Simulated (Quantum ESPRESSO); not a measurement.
# Near-edge structure at the O K edge of NaHO (R3m), part 3 of 4

What does one-electron theory with a core hole give for the O K edge of NaHO (R3m)?

Quantum ESPRESSO 7.5; X-ray absorption near-edge structure, plane-wave PAW LDA, one-electron final states by a Lanczos continued fraction.

So far. Step 2 (Ground state of the crystal): The mesh shows a gap of 3.06 eV, so the hole is first treated in a charged cell, without the excited electron. Step 3 (Spectrum without a core hole, O atom 2): Main maxima below 24 eV (height): 4.6 eV (1.64), 6.2 eV (2.12), 10.4 eV (1.48), 12.6 eV (1.06), 14.4 eV (0.75) and 18.5 eV (1.47). A K edge sees empty p states on the absorber.

## (8) Spectrum with FCH, O atom 2

The Lanczos recursion gives the spectrum without computing empty bands; each polarisation needs a run of its own on the full k mesh. xe0 is set between filled and empty states, and states below it are cut. The file of filecore holds the core orbital, taken from the hole-free data set.

File xspectra.in:

```
&input_xspectra
   calculation='xanes_dipole', edge='K'
   prefix='x', outdir='tmp', xiabs=2, xe0=2.7025
   xonly_plot=.false., x_save_file='xanes.sav'
   xniter=3000, xcheck_conv=20, xerror=0.005
   xcoordcrys=.false., xepsilon(1)=1, xepsilon(2)=0, xepsilon(3)=0
/
&plot
   xnepoint=413, xemin=-10, xemax=45, terminator=.true., cut_occ_states=.true.
   xgamma=0.4
/
&pseudos
   filecore='../O.wfc'
/
&cut_occ
   cut_desmooth=0.1, cut_stepl=0.05, cut_stepu=0.05, cut_ierror=1e-5
/
5 4 4 0 0 0
```

xspectra_1.in, as its differences from xspectra.in of step 8:

```diff
@@ -5,3 +5,3 @@
    xniter=3000, xcheck_conv=20, xerror=0.005
-   xcoordcrys=.false., xepsilon(1)=1, xepsilon(2)=0, xepsilon(3)=0
+   xcoordcrys=.false., xepsilon(1)=0, xepsilon(2)=1, xepsilon(3)=0
 /
```

xspectra_2.in, as its differences from xspectra_1.in of step 8:

```diff
@@ -5,3 +5,3 @@
    xniter=3000, xcheck_conv=20, xerror=0.005
-   xcoordcrys=.false., xepsilon(1)=0, xepsilon(2)=1, xepsilon(3)=0
+   xcoordcrys=.false., xepsilon(1)=0, xepsilon(2)=0, xepsilon(3)=1
 /
```

Started as:

```bash
> OMP_NUM_THREADS=1 mpirun --oversubscribe --bind-to none -np 4 xspectra.x -nk 4 -in xspectra.in > xspectra.out
```

What it wrote:

```text
     [... banner and references ...]
Reading input_file

     calculation: xanes_dipole

     xepsilon  [cartesian coordinates]:   1.000000   0.000000   0.000000

     xonly_plot: FALSE
        => complete calculation: Lanczos + spectrum plot

     filecore (core-wavefunction file): ../O.wfc

     main plot parameters:
        cut_occ_states: TRUE
        gamma_mode:  constant
        -> using xgamma [eV]:  0.40
        xemin [eV]: -10.00
        xemax [eV]:  45.00
        xnepoint:  413
        xe0 [eV]:   2.702500 (energy zero read in input file)

     WARNING: variable ef_r is obsolete

                      Reading SCF save directory: x.save

     tmp/x.save/

     Exchange-correlation= PZ
                           (   1   1   0   0   0   0   0)

     G-vector sticks info

                           Getting the Fermi energy

     From SCF save directory:
        ehomo [eV]:    1.4612 (highest occupied level)
        elumo [eV]:    3.9439 (lowest occupied level)
        ef    [eV]:    1.4612

     -> ef (in eV) will be written in x_save_file

                           Energy zero of the spectrum

     -> ef will NOT be used as energy zero of the spectrum
       (because xe0 read in input file)

     G-vector sticks info

     bravais-lattice index     =            0
     lattice parameter (alat)  =      10.4635  a.u.
     unit-cell volume          =    1294.0397 (a.u.)^3
     number of atoms/cell      =           18
     number of atomic types    =            4
     number of electrons       =        96.00
     number of Kohn-Sham states=           52
     kinetic-energy cutoff     =      62.0000  Ry
     charge density cutoff     =     360.0000  Ry
     Exchange-correlation= PZ
                           (   1   1   0   0   0   0   0)

     celldm(1)=  10.463492  celldm(2)=   0.000000  celldm(3)=   0.000000
     celldm(4)=   0.000000  celldm(5)=   0.000000  celldm(6)=   0.000000

     crystal axes: (cart. coord. in units of alat)
               a(1) = (  -0.344165   0.198703  -0.917642 )
               a(2) = (   0.000000   1.192221   0.000000 )
               a(3) = (   1.032494   0.596110   0.000000 )

     reciprocal axes: (cart. coord. in units 2 pi/alat)
               b(1) = (  0.000000  0.000000 -1.089749 )
               b(2) = ( -0.484265  0.838771  0.363250 )
               b(3) = (  0.968529  0.000000 -0.363250 )

     PseudoPot. #1 for Na:     Pseudo is Projector augmented-wave + core cor, Zval =  9.0

     ../pp/O.lda-n-kjpaw-1sch.UPF
     Pseudo is Projector augmented-wave + core cor, Zval =  7.0
     Shape of augmentation charge: PSQ
     Using radial grid of 1095 points,  4 beta functions with:
                l(1) =   0
                l(2) =   0
                l(3) =   1
                l(4) =   1
     Q(r) pseudized with 0 coefficients

     ../pp/O.lda-n-kjpaw.UPF
     Pseudo is Projector augmented-wave + core cor, Zval =  6.0
     Shape of augmentation charge: PSQ
     Using radial grid of 1095 points,  4 beta functions with:
                l(1) =   0
                l(2) =   0
                l(3) =   1
                l(4) =   1
     Q(r) pseudized with 0 coefficients

     ../pp/H.lda-n-kjpaw.UPF
     Pseudo is Projector augmented-wave, Zval =  1.0
     Shape of augmentation charge: PSQ
     Using radial grid of  929 points,  2 beta functions with:
                l(1) =   0
                l(2) =   0
     Q(r) pseudized with 0 coefficients

     atomic species   valence    mass     pseudopotential
     Na                9.00     1.00000     Na( 1.00)
     O0                7.00     1.00000     O ( 1.00)
     O                 6.00     1.00000     O ( 1.00)
     H                 1.00     1.00000     H ( 1.00)

      2 Sym. Ops. (no inversion) found

   Cartesian axes

     site n.     atom                  positions (alat units)
         1        Na     tau(   1) = (   0.6883291   0.7948139  -0.8983307  )
         2        Na     tau(   2) = (   0.0000000   0.3974070  -0.4395094  )
[...]
k(    4) = (   0.7263968   0.0000000  -0.2724373), wk =   0.0250000
        k(    5) = (  -0.1210661   0.2096927   0.0908124), wk =   0.0250000
[...]
k(   78) = (  -0.1210661   0.6290780  -0.6901744), wk =   0.0250000
        k(   79) = (   0.1210661   0.6290780  -0.7809868), wk =   0.0250000
        k(   80) = (   0.3631984   0.6290780  -0.8717992), wk =   0.0250000

     Dense  grid:   149279 G-vectors     FFT dimensions: (  64,  75,  75)

     Smooth grid:    85455 G-vectors     FFT dimensions: (  54,  64,  64)

     The potential is recalculated from file :
     tmp/x.save/charge-density

     Starting wfcs are   60 atomic wfcs
     Checking if some PAW data can be deallocated...

               Reading core wavefunction file for the absorbing atom

     ../O.wfc successfully read

                              Attributing the PAW radii
                     for the absorbing atom [units: Bohr radius]

        PAW proj 1: r_paw(l= 0)= 1.95  (1.5*r_cut)
        PAW proj 2: r_paw(l= 0)= 1.95  (1.5*r_cut)
        PAW proj 3: r_paw(l= 1)= 2.03  (1.5*r_cut)
        PAW proj 4: r_paw(l= 1)= 2.03  (1.5*r_cut)

        NB: The calculation will not necessary use all these r_paw values.
            - For a edge in the electric-dipole approximation,
              only the r_paw(l=1) values are used.
            - For a K edge in the electric-quadrupole approximation,
              only the r_paw(l=2) values are used.

            - For a L2 or L3 edge in the electric-quadrupole approximation,

              all projectors (s, p and d) are used.

     init_gipaw_1: projectors nearly linearly dependent:
     ntyp =  4, l/n1/n2 =  0 2 1  0.99769426

                          Starting XANES calculation
                     in the electric dipole approximation

     Method of calculation based on the Lanczos recursion algorithm
        - STEP 1: Construction of a kpoint-dependent Lanczos basis,
          in which the Hamiltonian is tridiagonal (each 'iter'
          corresponds to the calculation of one more Lanczos vector)
        - STEP 2: Calculation of the cross-section as a continued fraction
          averaged over the k-points.

     ... Begin STEP 1 ...

        Radial transition matrix element(s) used in the calculation of the
        initial vector of the Lanczos basis (|tilde{phi}_abs> normalized)
        | For PAW proj. (l=1) #1: radial matrix element =   0.161351071
        | For PAW proj. (l=1) #2: radial matrix element =   0.207521030

NB: the    20 k-point are not all listed below because npool=  4
        |-------------------------------------------------------------
        ! k-point #     1:  ( 0.0000,  0.0000,  0.0000),  0.0250,   1
        |-------------------------------------------------------------
 okvan= T
        |   Norm of the initial Lanczos vector: 0.11137001E+00
        |   Estimated error at iter     20:   1.00449856
        |   Estimated error at iter     40:   0.47994106
        |   Estimated error at iter     60:   0.49419556
        |   Estimated error at iter     80:   0.55476923
        |   Estimated error at iter    100:   0.43057863
[...]
!   => CONVERGED at iter    880 with error=  0.00433823
        |-------------------------------------------------------------
        ! k-point #     2:  ( 0.2421,  0.0000, -0.0908),  0.0250,   1
        |-------------------------------------------------------------
 okvan= T
        |   Norm of the initial Lanczos vector: 0.11136999E+00
[...]
!   => CONVERGED at iter   1080 with error=  0.00455154
        |-------------------------------------------------------------
     [... 17 further k-points ...]
        ! k-point #    20:  ( 0.7264,  0.0000, -0.4904),  0.0250,   1
        |-------------------------------------------------------------
 okvan= T
        |   Norm of the initial Lanczos vector: 0.11137005E+00
[...]
|   Estimated error at iter   1180:   0.00703811
        |   Estimated error at iter   1200:   0.00554025
        |   Estimated error at iter   1220:   0.00629736
        !   => CONVERGED at iter   1240 with error=  0.00454910

     Results of STEP 1 successfully written in x_save_file
     x_save_file name:
     ->  xanes.sav
     x_save_file version:  2

     ... End STEP 1 ...

     ... Begin STEP 2 ...

     The spectrum is calculated using the following parameters:
        xe0 [eV]:    2.7025
        the occupied states are elimintate from the spectrum
        xemin [eV]: -10.00
        xemax [eV]:  45.00
        xnepoint:  413
        constant broadening parameter [eV]:    0.400
        Core level energy [eV]:  -543.1
         (from electron binding energy of neutral atoms in X-ray data booklet)

     Cross-section successfully written in xanes.dat

     ... End STEP 2 ...

                                END JOB XSpectra
```

The job ended after 11 min (4 MPI ranks of Intel Xeon Platinum 8488C (Sapphire Rapids), shared host; peak memory 0.16 GiB; 43 min of CPU time).

The O K spectrum, O atom 2, full core hole (charged cell) (energy from the lowest empty level; intensity scaled to a mean of 1 over the first 20 eV; the points at xe0, where the cut of filled states can leave a spike, are interpolated; polarised curves are means over the symmetry-equivalent atoms):

| E (eV) | isotropic | ε ⊥ c | ε ∥ c |
| --- | --- | --- | --- |
| -2.00 | 0.06 | 0.03 | 0.11 |
| -1.25 | 0.08 | 0.04 | 0.18 |
| -0.50 | 0.13 | 0.05 | 0.31 |
| 0.25 | 0.31 | 0.08 | 0.78 |
| 1.00 | 0.86 | 0.13 | 2.33 |
| 1.75 | 1.28 | 0.22 | 3.38 |
| 2.50 | 1.35 | 0.63 | 2.81 |
| 3.25 | 1.54 | 0.91 | 2.79 |
| 4.00 | 1.92 | 1.50 | 2.76 |
| 4.75 | 1.20 | 1.15 | 1.29 |
| 5.50 | 1.28 | 1.41 | 1.02 |
| 6.25 | 1.70 | 1.61 | 1.88 |
| 7.00 | 1.01 | 0.91 | 1.21 |
| 7.75 | 0.66 | 0.57 | 0.83 |
| 8.50 | 0.59 | 0.54 | 0.69 |
| 9.25 | 0.77 | 0.77 | 0.77 |
| 10.00 | 1.09 | 1.19 | 0.88 |
| 10.75 | 0.97 | 0.90 | 1.13 |
| 11.50 | 0.67 | 0.46 | 1.08 |
| 12.25 | 0.73 | 0.49 | 1.20 |
| 13.00 | 0.79 | 0.69 | 0.99 |
| 13.75 | 0.64 | 0.68 | 0.57 |
| 14.50 | 0.74 | 0.77 | 0.68 |
| 15.25 | 0.78 | 0.68 | 0.97 |
| 16.00 | 0.92 | 0.82 | 1.13 |
| 16.75 | 1.01 | 1.04 | 0.94 |
| 17.50 | 1.25 | 1.40 | 0.95 |
| 18.25 | 1.14 | 1.28 | 0.88 |
| 19.00 | 0.92 | 0.92 | 0.92 |
| 19.75 | 0.61 | 0.53 | 0.76 |
| 20.50 | 0.43 | 0.38 | 0.54 |
| 21.25 | 0.50 | 0.44 | 0.63 |
| 22.00 | 0.55 | 0.43 | 0.80 |
| 22.75 | 0.53 | 0.39 | 0.79 |
| 23.50 | 0.54 | 0.40 | 0.81 |
| 24.25 | 0.52 | 0.40 | 0.75 |
| 25.00 | 0.56 | 0.43 | 0.82 |
| 25.75 | 0.59 | 0.56 | 0.64 |
| 26.50 | 0.55 | 0.52 | 0.61 |
| 27.25 | 0.53 | 0.53 | 0.55 |
| 28.00 | 0.42 | 0.43 | 0.41 |
| 28.75 | 0.51 | 0.52 | 0.47 |
| 29.50 | 0.72 | 0.75 | 0.67 |
| 30.25 | 0.51 | 0.52 | 0.48 |
| 31.00 | 0.41 | 0.44 | 0.35 |
| 31.75 | 0.54 | 0.62 | 0.39 |

Main maxima below 24 eV (height): 1.6 eV (1.41), 2.9 eV (1.70), 4.0 eV (1.93), 6.1 eV (1.76), 10.3 eV (1.20) and 17.5 eV (1.25). 

The hole costs E(hole) − E(ground) = 530.65 eV, and the lowest empty level of the hole cell lies at 3.94 eV, which puts the zero at 534.59 eV. One term is added: -8.83 eV, since the hole is spin-paired here and a spin-polarised one costs that much less in the free atom (computed apart). The photon energy is then 525.76 eV. The functional and the charged cell's background leave an error in such absolute values: in the free atom LDA prices this hole 4.1 eV below PBE (computed apart), and PBE is itself good to a few eV.

## (9) Another broadening

The final state's lifetime shortens with energy, so measured features broaden above the edge; the saved Lanczos coefficients are redrawn with a width that grows.

File xspectra_plot.in:

```
&input_xspectra
   calculation='xanes_dipole', edge='K'
   prefix='x', outdir='tmp', xiabs=2, xe0=2.7025
   xonly_plot=.true., x_save_file='xanes.sav'
   xniter=3000, xcheck_conv=20, xerror=0.005
   xcoordcrys=.false., xepsilon(1)=1, xepsilon(2)=0, xepsilon(3)=0
/
&plot
   xnepoint=413, xemin=-10, xemax=45, terminator=.true., cut_occ_states=.true.
   gamma_mode='variable', gamma_energy(1)=4, gamma_energy(2)=25, gamma_value(1)=0.3, gamma_value(2)=2.5
/
&pseudos
   filecore='../O.wfc'
/
&cut_occ
   cut_desmooth=0.1, cut_stepl=0.05, cut_stepu=0.05, cut_ierror=1e-5
/
5 4 4 0 0 0
```

Started as:

```bash
> OMP_NUM_THREADS=1 xspectra.x -in xspectra_plot.in > xspectra_plot.out
```

What it wrote:

```text
     [... banner and references ...]
Reading input_file
     -------------------------------------------------------------------------

     calculation: xanes_dipole

     xonly_plot: TRUE
        => only the spectrum plot

     main plot parameters:
        cut_occ_states: TRUE
        gamma_mode:  variable
        -> first, constant up to point ( 4.00, 0.30) [eV]
        -> then, linear up to point (25.00, 2.50) [eV]
        -> finally, constant up to xemax
        xemin [eV]: -10.00
        xemax [eV]:  45.00
        xnepoint:  413
[...]
xemin [eV]: -10.00
        xemax [eV]:  45.00
        xnepoint:  413
        energy-dependent broadening parameter:
         -> first, constant up to point ( 4.00, 0.30) [eV]
         -> then, linear up to point (25.00, 2.50) [eV]
         -> finally, constant up to xemax
        Core level energy [eV]:  -543.1
         (from electron binding energy of neutral atoms in X-ray data booklet)

     Cross-section successfully written in xanes.dat

     -------------------------------------------------------------------------
                                END JOB XSpectra
     -------------------------------------------------------------------------
[key lines of the parts left out:]
Fermi level [eV]:   1.4612
```

Run time: 7.4 s. Hardware: 1 MPI rank; peak memory 0.05 GiB.

With a Lorentzian half width 0.3 eV up to 4 eV, rising linearly to 2.5 eV at 25 eV (counted from xe0, 1.2 eV below the zero used here), the maxima are 1.6 eV (1.65), 2.8 eV (1.96), 4.0 eV (1.94), 6.0 eV (1.53), 10.3 eV (0.94) and 17.2 eV (0.92).

## (10) Supercell with XCH, O atom 2

The holes are 5.5 Å apart. The excited electron is kept in the cell, where it fills the lowest empty states and screens the hole.

Changed against the first core-hole run: core hole to XCH.

File scf.in:

```
&control
   calculation='scf', prefix='x', pseudo_dir='../pp', outdir='tmp', tprnfor=.true.
/
&system
   ibrav=0, nat=18, ntyp=4, nbnd=60
   ecutwfc=62, ecutrho=360
   occupations='smearing', smearing='gaussian', degauss=0.003
/
&electrons
   conv_thr=1.8e-07, electron_maxstep=120
   mixing_beta=0.5
/
ATOMIC_SPECIES
Na 1.0 Na.lda-spnl-kjpaw.UPF
O0 1.0 O.lda-n-kjpaw-1sch.UPF
O 1.0 O.lda-n-kjpaw.UPF
H 1.0 H.lda-n-kjpaw.UPF
CELL_PARAMETERS angstrom
  -1.90565338 1.10022949 -5.08102467
  0.00000000 6.60137697 0.00000000
  5.71696015 3.30068848 0.00000000
ATOMIC_POSITIONS crystal
Na   0.97895500 0.00701500 0.99298500
Na   0.47895500 0.17368167 0.15965167
Na   0.97895500 0.34034833 0.32631833
Na   0.47895500 0.50701500 0.49298500
Na   0.97895500 0.67368167 0.65965167
Na   0.47895500 0.84034833 0.82631833
O0   0.27119650 0.24293450 0.75706550
O    0.77119650 0.40960117 0.92373217
O    0.27119650 0.57626783 0.09039883
O    0.77119650 0.74293450 0.25706550
O    0.27119650 0.90960117 0.42373217
O    0.77119650 0.07626783 0.59039883
H    0.08004100 0.30665300 0.69334700
H    0.58004100 0.47331967 0.86001367
H    0.08004100 0.63998633 0.02668033
H    0.58004100 0.80665300 0.19334700
H    0.08004100 0.97331967 0.36001367
H    0.58004100 0.13998633 0.52668033
K_POINTS automatic
4 4 4 0 0 0
```

Started as:

```bash
> OMP_NUM_THREADS=1 mpirun --oversubscribe --bind-to none -np 4 pw.x -nk 4 -in scf.in > scf.out
```

What it wrote:

```text
     [... banner and references ...]
[banner, memory and clock lines left out]
using ibrav=0 with symmetry is DISCOURAGED, use correct ibrav instead

     G-vector sticks info

     bravais-lattice index     =            0
     lattice parameter (alat)  =      10.4635  a.u.
     unit-cell volume          =    1294.0397 (a.u.)^3
     number of atoms/cell      =           18
     number of atomic types    =            4
     number of electrons       =        97.00
     number of Kohn-Sham states=           60
     kinetic-energy cutoff     =      62.0000  Ry
     charge density cutoff     =     360.0000  Ry
     scf convergence threshold =      1.8E-07
     mixing beta               =       0.5000
     number of iterations used =            8  plain     mixing
     Exchange-correlation= SLA  PZ   NOGX NOGC
                           (   1   1   0   0   0   0   0)

     celldm(1)=  10.463492  celldm(2)=   0.000000  celldm(3)=   0.000000
     celldm(4)=   0.000000  celldm(5)=   0.000000  celldm(6)=   0.000000

     crystal axes: (cart. coord. in units of alat)
               a(1) = (  -0.344165   0.198703  -0.917642 )
               a(2) = (   0.000000   1.192221   0.000000 )
               a(3) = (   1.032494   0.596110   0.000000 )

     reciprocal axes: (cart. coord. in units 2 pi/alat)
               b(1) = (  0.000000  0.000000 -1.089749 )
               b(2) = ( -0.484265  0.838771  0.363250 )
               b(3) = (  0.968529  0.000000 -0.363250 )

     PseudoPot. #1 for Na:     Pseudo is Projector augmented-wave + core cor, Zval =  9.0

     ../pp/O.lda-n-kjpaw-1sch.UPF
     Pseudo is Projector augmented-wave + core cor, Zval =  7.0
[...]
End of self-consistent calculation

          k = 0.0000 0.0000 0.0000 ( 10673 PWs)   bands (ev):

   -47.3656 -47.3645 -47.3196 -47.1848 -47.1619 -47.1610 -21.1628 -19.9328
   -19.9096 -19.8793 -19.8752 -19.8636 -19.8565 -19.8498 -19.8198 -19.8175
   -19.7300 -19.7131 -19.6897 -19.6794 -19.6712 -19.6711 -19.6613 -19.6488
   -19.6476 -15.3543 -15.0591 -15.0551 -15.0407 -14.9187  -7.9811  -5.0546
    -5.0251  -3.4359  -2.7312  -2.6457  -2.6405  -1.9681   0.1163   0.3028
     0.4045   0.4458   0.7283   0.8581   0.8879   0.9263   1.3190   1.3376
     3.8993   7.2714   7.8959   8.1373   8.3677   8.8471   9.6684   9.9888
    10.4432  11.0132  11.0486  11.2270

     [... bands of 23 further k-points ...]

     the Fermi energy is     5.3674 ev

!    total energy              =    -908.99451099 Ry
     total all-electron energy =     -2806.494222 Ry
     estimated scf accuracy    <       0.00000005 Ry
     smearing contrib. (-TS)   =      -0.00016535 Ry
     internal energy E=F+TS    =    -908.99434564 Ry

     The total energy is F=E-TS. E is the sum of the following terms:
     one-electron contribution =    -511.21720436 Ry
     hartree contribution      =     298.24441336 Ry
     xc contribution           =    -136.38754064 Ry
     ewald contribution        =    -427.95596978 Ry
     one-center paw contrib.   =    -131.67804422 Ry

     convergence has been achieved in  11 iterations

     Forces acting on atoms (cartesian axes, Ry/au):

     atom    1 type  1   force =     0.01585563   -0.00915425    0.01481477
     atom    2 type  1   force =     0.01720092    0.00996606   -0.00725154
     atom    3 type  1   force =    -0.01596583   -0.00915160    0.01893291
[...]
atom   17 type  4   force =    -0.00007560    0.00000030    0.02083616
     atom   18 type  4   force =    -0.00618997   -0.00125720    0.02325974

     Total force =     0.145831     Total SCF correction =     0.000202

     XML data file, charge density, pseudopotentials, collected wavefunctions
```

It took 69 s on 4 MPI ranks; peak memory 0.27 GiB.

Energy with the hole: -38184.299 eV, cores included.

## (11) Excitation energy, O atom 2

With the excited electron kept in the cell the system stays neutral, and the energy difference is an excitation energy by itself. In a small cell that electron takes up a good share of the lowest empty band, or all of one, which shifts the value from the true onset.

The total-energy difference is 535.59 eV. With the free-atom term of -8.83 eV for this edge, the photon energy is 526.76 eV.

(Part 3 of 4 ends here.)

[Banner, clock and machine lines of the logs are left out without a mark of their own.]

[Logs are printed without paths, hosts, clocks, repeated set-up lines and the standing remarks that a program may print on its own settings, such as how far it seeks lower states.]

[Hosts, paths, dates, database ids (printed as entryN), source tags and the programs' standing remarks are cut or masked in the printed files.]

[Lists of maxima count a maximum above −3 eV only where it reaches 4 % of the highest in the window and stands out from its surroundings by 2 % of it (1.5 % where it reaches 55 %); shoulders and weaker maxima are passed over, and of the rest the first, up to two pre-edge ones and the few strongest are named.]
